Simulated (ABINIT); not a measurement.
Computed results, one entry a study.

```cif
data_w
_symmetry_space_group_name_H-M 'Im-3m'
_symmetry_Int_Tables_number 229
_cell_length_a 3.1318
_cell_length_b 3.1318
_cell_length_c 3.1318
_cell_angle_alpha 90.000
_cell_angle_beta 90.000
_cell_angle_gamma 90.000
_cell_volume 30.72
loop_
_atom_site_label
_atom_site_type_symbol
_atom_site_symmetry_multiplicity
_atom_site_Wyckoff_symbol
_atom_site_fract_x
_atom_site_fract_y
_atom_site_fract_z
_atom_site_occupancy
W1 W 2 a 0.00000 0.00000 0.00000 1
_calc_subject 'W (Tungsten): phonons and their coupling to the electrons'
_calc_method 'DFT LDA, scalar-relativistic, plane waves, PseudoDojo norm-conserving pseudopotentials'
_calc_program 'ABINIT 10.8.3'
_calc_settings_of_one_run 'cutoff 29 Ha, 12×12×12 k-mesh, nonlocal form Legendre, Gaussian occupations, smearing width 0.01 Ha, tolvrs 1.00e-10, 4×4×4 q-mesh'
_calc_notes 'The program’s warnings: ASR/=0 not allowed with q/=0 => ASR reset to 0 locally 
. The base run prints -0.82 GPa, mostly the error of a finite basis; the relaxation, with a smoothed and higher cutoff, had brought the cell to rest. These are harmonic frequencies at zero temperature: anharmonic shifts and linewidths and thermal expansion are left out. Spin-orbit coupling is left out, which can matter for the heavy elements here. In a metal the frequencies hang on the k mesh and the smearing, most of all near Kohn anomalies.'
_calc_space_group_after_relaxation 'Im-3m'
_calc_volume_per_atom '15.4 Å³'
_calc_q_mesh '4×4×4'
_calc_lowest_mode_on_the_q_mesh_acoustic_ones_at_the_zone_centre_apart '100.2 cm⁻¹'
_calc_zero_point_energy_per_atom '30.1 meV'
_calc_heat_capacity_at_300_k '23.7 J/(mol atoms K)'
_calc_vibrational_entropy_at_300_k '32.7 J/(mol atoms K)'
_calc_electron_phonon_coupling_constant '0.355'
_calc_logarithmic_mean_frequency_weighted_by_the_coupling '222.7 K'
_calc_density_of_states_at_the_fermi_level '0.406 states/eV/cell'
_calc_imaginary_modes_on_the_q_mesh 'none'
```

Measured cost of this study's runs, whether or not they are used above (ABINIT, LDA, W, 1 atom), on shared hosts:

| run | k-mesh | cutoff | q-mesh | hardware | runs | wall time |
| --- | --- | --- | --- | --- | --- | --- |
| single point | 8×8×8 | 29 Ha | – | 4 MPI ranks of Intel Xeon Platinum 8375C at 2.90GHz (Ice Lake) | 1 | 3.8 s |
| relax cell and atoms | 12×12×12 | 36 Ha | – | 4 MPI ranks of Intel Xeon Platinum 8375C at 2.90GHz (Ice Lake) | 1 | 28 s |
| single point | 12×12×12 | 29 Ha | – | 4 MPI ranks of Intel Xeon Platinum 8375C at 2.90GHz (Ice Lake) | 1 | 7.4 s |
| zone-centre linear response | 12×12×12 | 29 Ha | – | 4 MPI ranks of Intel Xeon Platinum 8375C at 2.90GHz (Ice Lake) | 1 | 14 s |
| phonons by linear response | 12×12×12 | 29 Ha | 4×4×4 | 4 MPI ranks of Intel Xeon Platinum 8375C at 2.90GHz (Ice Lake) | 1 | 20 min |
| phonon dispersion | 12×12×12 | 29 Ha | 4×4×4 | 1 thread of Intel Xeon Platinum 8375C at 2.90GHz (Ice Lake) | 1 | 0.68 s |
| phonon density of states | 12×12×12 | 29 Ha | 4×4×4 | 1 thread of Intel Xeon Platinum 8375C at 2.90GHz (Ice Lake) | 1 | 0.84 s |
| non-self-consistent bands | 24×24×24 | 29 Ha | – | 4 MPI ranks of Intel Xeon Platinum 8375C at 2.90GHz (Ice Lake) | 1 | 26 s |
| electron-phonon coupling | 24×24×24 | 29 Ha | 4×4×4 | 4 MPI ranks of Intel Xeon Platinum 8375C at 2.90GHz (Ice Lake) | 3 | 92 s to 4.6 min each |

Each time is that of one step. Some steps read the files of earlier runs, which need not all be listed here.

[Host names and launcher messages were left out of these logs when they were recorded.]

[Logs are printed without paths, hosts, clocks, repeated set-up lines and the standing remarks that a program may print on its own settings, such as how far it seeks lower states.]

[Hosts, paths, dates, database ids (printed as entryN), source tags and the programs' standing remarks are cut or masked in the printed files.]
